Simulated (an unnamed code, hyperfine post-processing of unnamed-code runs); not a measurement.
# Hyperfine shifts in LiFeSiO4 from spin-polarised DFT, part 2 of 2

Wanted: contact shifts and dipolar anisotropies of 7Li, 29Si and 17O in paramagnetic LiFeSiO4 at 340 K.

DFT, PBEsol+U, plane-wave PAW, default files, collinear spin, scalar-relativistic.

So far. Step 2 (The ferromagnetic state): Spin density in the ac plane at fractional y = 0.000, with atoms of Fe and Si and Li within 0.2 Å of it.

## Step 3: One ion reversed at a time

Above the ordering point the moments are not free: their couplings set the Weiss constant, which scales every shift. Reversing one ion measures these couplings, and shows at once how much of each shift that ion sends.

input.yaml reads:

```yaml
crystal:
  lattice:
    - [5.4131622356, 0.0, 0.0]
    - [-2.7065811178, 4.6879360108, 0.0]
    - [0.0, 0.0, 12.1174185]
  atoms:
    - { symbol: Fe, position: [0.5, 0.0, 0.0], spin: -3.8 }
    - { symbol: Fe, position: [0.5, 0.5, 0.6666666667], spin: 3.8 }
    - { symbol: Fe, position: [0.0, 0.5, 0.3333333333], spin: 3.8 }
    - { symbol: Si, position: [0.5, 0.0, 0.5] }
    - { symbol: Si, position: [0.5, 0.5, 0.1666666667] }
    - { symbol: Si, position: [0.0, 0.5, 0.8333333333] }
    - { symbol: O, position: [0.8137201246, 0.2110775847, 0.9071626817] }
    - { symbol: O, position: [0.7889224153, 0.1862798754, 0.4261706516] }
    - { symbol: O, position: [0.8137201246, 0.6026425399, 0.759503985] }
    - { symbol: O, position: [0.7889224153, 0.6026425399, 0.240496015] }
    - { symbol: O, position: [0.3973574601, 0.1862798754, 0.5738293484] }
    - { symbol: O, position: [0.3973574601, 0.2110775847, 0.0928373183] }
    - { symbol: O, position: [0.6026425399, 0.7889224153, 0.0928373183] }
    - { symbol: O, position: [0.6026425399, 0.8137201246, 0.5738293484] }
    - { symbol: O, position: [0.2110775847, 0.3973574601, 0.240496015] }
    - { symbol: O, position: [0.1862798754, 0.3973574601, 0.759503985] }
    - { symbol: O, position: [0.2110775847, 0.8137201246, 0.4261706516] }
    - { symbol: O, position: [0.1862798754, 0.7889224153, 0.9071626817] }
    - { symbol: Li, position: [0.0, 0.0, 0.1666666667] }
    - { symbol: Li, position: [0.0, 0.0, 0.8333333333] }
    - { symbol: Li, position: [0.0, 0.0, 0.5] }
magnetization:
  spin_polarized: true
kpoints:
  mp_grid: { grid: [5, 5, 2] }
scf:
  lower_state_search: "off"
  occupations: { method: fermi_dirac, width: 0.02 }
hamiltonian:
  xc: pbesol
  hubbard: [{ species: Fe, l: d, u_eff: 5.3 }]
output:
  efg:
    contact_densities: true
    quadrupole_moments_barn: { O: -0.02558, Li: -0.0401 }
  forces: false
```

Command:

```bash
dft run input.yaml --threads 4 --pin off --max-ram 16384MiB --backend cpu --events-out ev --progress --plain --runs-dir out
```

The program printed:

```text
[a pick of lines, long numbers rounded; other set-up, energy and force rows are left out]
[...]
atom   1  Fe V_zz =    -2.238128   η = 0.1318   by run symmetry: allowed
[...]
atom   2  Fe V_zz =    -2.275849   η = 0.1576   by run symmetry: allowed
[...]
atom   3  Fe V_zz =    -2.275849   η = 0.1576   by run symmetry: allowed
[...]
atom   4  Si V_zz =    -1.384622   η = 0.0656   by run symmetry: allowed
[...]
atom   5  Si V_zz =    -1.425980   η = 0.0492   by run symmetry: allowed
[...]
atom   6  Si V_zz =    -1.425980   η = 0.0492   by run symmetry: allowed
[...]
atom   7  O  V_zz =    +6.417795   η = 0.3447   by run symmetry: allowed   C_q = -3.9695 MHz
[...]
atom   8  O  V_zz =    +6.388542   η = 0.3336   by run symmetry: allowed   C_q = -3.9515 MHz
[...]
atom   9  O  V_zz =    +6.415531   η = 0.3427   by run symmetry: allowed   C_q = -3.9681 MHz
[...]
atom  11  O  V_zz =    +6.388542   η = 0.3336   by run symmetry: allowed   C_q = -3.9515 MHz
[...]
atom  12  O  V_zz =    +6.417795   η = 0.3447   by run symmetry: allowed   C_q = -3.9695 MHz
[...]
atom  13  O  V_zz =    +6.417795   η = 0.3447   by run symmetry: allowed   C_q = -3.9695 MHz
[...]
atom  14  O  V_zz =    +6.388542   η = 0.3336   by run symmetry: allowed   C_q = -3.9515 MHz
[...]
atom  15  O  V_zz =    +6.415531   η = 0.3427   by run symmetry: allowed   C_q = -3.9681 MHz
[...]
atom  16  O  V_zz =    +6.415531   η = 0.3427   by run symmetry: allowed   C_q = -3.9681 MHz
[...]
atom  17  O  V_zz =    +6.388542   η = 0.3336   by run symmetry: allowed   C_q = -3.9515 MHz
[...]
atom  18  O  V_zz =    +6.417795   η = 0.3447   by run symmetry: allowed   C_q = -3.9695 MHz
[...]
atom  19  Li V_zz =    -0.174550   η = 0.1949   by run symmetry: allowed   C_q = +0.1692 MHz
[...]
atom  20  Li V_zz =    -0.174550   η = 0.1949   by run symmetry: allowed   C_q = +0.1692 MHz
[...]
atom  21  Li V_zz =    -0.174015   η = 0.1952   by run symmetry: allowed   C_q = +0.1687 MHz
[...]
Occupation matrices written to <dir>
```

Run time: 35 s. Hardware: 4 threads of Arm Neoverse V2, shared host; peak memory 1.6 GiB; 2.2 min of CPU time.

The parallel state has -22557.0933 eV at zero smearing. Each flip reverses one ion with all its periodic images. It gives an energy and, by half the change of the contact field, the share of that set of ions in each shift at 340 K (ppm; atoms of one site can get unlike shares):

```tsv
atom reversed	energy (eV)	change (meV)	Li	Si	O
Fe1	-22557.1409	-47.7	1.5 / 299	35 / 12500	92 / 2040 / 22400
```

In mean-field theory Θ = ΔE (S + 1) / (6 S k_B): Θ = -129 K. Couplings between an ion and its own images are missing, and in this cell images lie no farther than 1.2 times the shortest distance between magnetic ions, so couplings that may matter are lost and this Θ is not relied on. Θ = 0 is used for the shifts.

## Step 4: Other levels of theory

Spin transfer to the ligands hangs on how far the functional delocalises the open shell, so other levels show how much the fields depend on it.

Contact fields (T) with all moments parallel; times on 4 threads of Arm Neoverse V2, shared host. Each level takes the cutoff that its files ask for.

```tsv
level	moment (μB)	time	Li	Si	O
PBEsol +U Fe 5.3 eV	15.00	27 s	0.130	5.44	5.31
LDA +U Fe 5.3 eV	15.00	23 s	0.118	5.26	5.06
r2SCAN +U Fe 2 eV	15.00	40 s	0.0998	5.56	7.40
```

## Step 5: From fields to shifts

The shift is δ = B · g μB (S + 1) / (3 k_B (T − Θ)) with g = 2; at 340 K and Θ = 0 K one tesla gives 4610 ppm. The anisotropy is a sum over point dipoles on the Fe ions, scaled alike; on atoms bound to Fe, spin in their own p shell adds an anisotropy that this leaves out.

```tsv
site	nucleus	δ_iso (ppm)	with the calculated Θ	reduced anisotropy (ppm)	asymmetry
Li	7Li	600	435	-742	0.93
Si	29Si	25100	18200	-768	0.84
O	17O	24500	17800	6200	0.04
```

The reduced anisotropy is δ_zz − δ_iso, with zz the principal value farthest from δ_iso. The Weiss constant adds its own doubt: exchange couplings from semilocal functionals with a U can miss even their sign, and a Θ lower by 100 K would lower every shift by 23 %.

7Li MAS at 9.4 T (155.6 MHz), 30 kHz, 340 K; contact and dipolar shift alone, no orbital or quadrupolar part; lines under 1.5 % of the strongest are left out. Lines of the NMR spectrum (strongest = 100):

```tsv
position (ppm)	label	intensity
-363.8	Li -5	3.0
-170.9	Li -4	12
21.9	Li -3	37
214.8	Li -2	62
407.6	Li -1	88
600.5	Li centre	79
793.3	Li +1	100
986.2	Li +2	64
1179.1	Li +3	35
1371.9	Li +4	10
1564.8	Li +5	2.5
```

29Si MAS at 9.4 T (79.6 MHz), 30 kHz, 340 K; contact and dipolar shift alone, no orbital or quadrupolar part; lines under 1.5 % of the strongest are left out. Lines of the NMR spectrum (strongest = 100):

```tsv
position (ppm)	label	intensity
23950.6	Si -3	2.1
24327.6	Si -2	12
24704.6	Si -1	40
25081.6	Si centre	100
25458.6	Si +1	46
25835.6	Si +2	10
26212.6	Si +3	1.8
```

## Step 6: Summary of results

```json
{
 "spin of Fe": "2.50",
 "Weiss constant, mean field (rough, not used)": "-129 K",
 "7Li contact shift at 340 K, Θ = 0 K": "600 ppm",
 "29Si contact shift at 340 K, Θ = 0 K": "25100 ppm",
 "17O contact shift at 340 K, Θ = 0 K": "24500 ppm"
}
```

At 340 K the Fe moments shift 7Li on Li by 600 ppm, 29Si on Si by 25100 ppm and 17O on O by 24500 ppm, scaled with a pure Curie law. No measured Weiss constant is at hand, and the one from single flips is too rough to scale with, so the shifts are given for a pure Curie law; each 30 K of Θ would move them by about 9 %. The calculated Θ of -129 K would multiply them by 0.72. Over the levels shown that keep the moment, the field at Li runs from 0.0998 T (r2SCAN +U Fe 2 eV) to 0.130 T (PBEsol +U Fe 5.3 eV). 1 further run of this session (trial settings, or flips that did not finish) is not shown. All this holds only well above the ordering temperature and the strongest exchange, neither of which is computed. The orbital (chemical) shift and the pseudocontact shift from g anisotropy are not included. For anions bound to the magnetic ion the point-dipole anisotropy lacks the spin in their own p orbitals, and their lines are broad and relax fast. On O total and valence fields differ by over a quarter of the total (by up to 0.33 times the total); that core part hangs on the functional and on the program's treatment of the cores, and where it exceeds the total neither size nor sign of the shift is settled. The dipole sum is for a spherical crystallite; bulk susceptibility, which broadens real lines, and quadrupolar couplings are left out.

[Logs are printed without paths, hosts, clocks, repeated set-up lines and the standing remarks that a program may print on its own settings, such as how far it seeks lower states.]

[Hosts, paths, dates, database ids (printed as entryN), source tags and the programs' standing remarks are cut or masked in the printed files.]
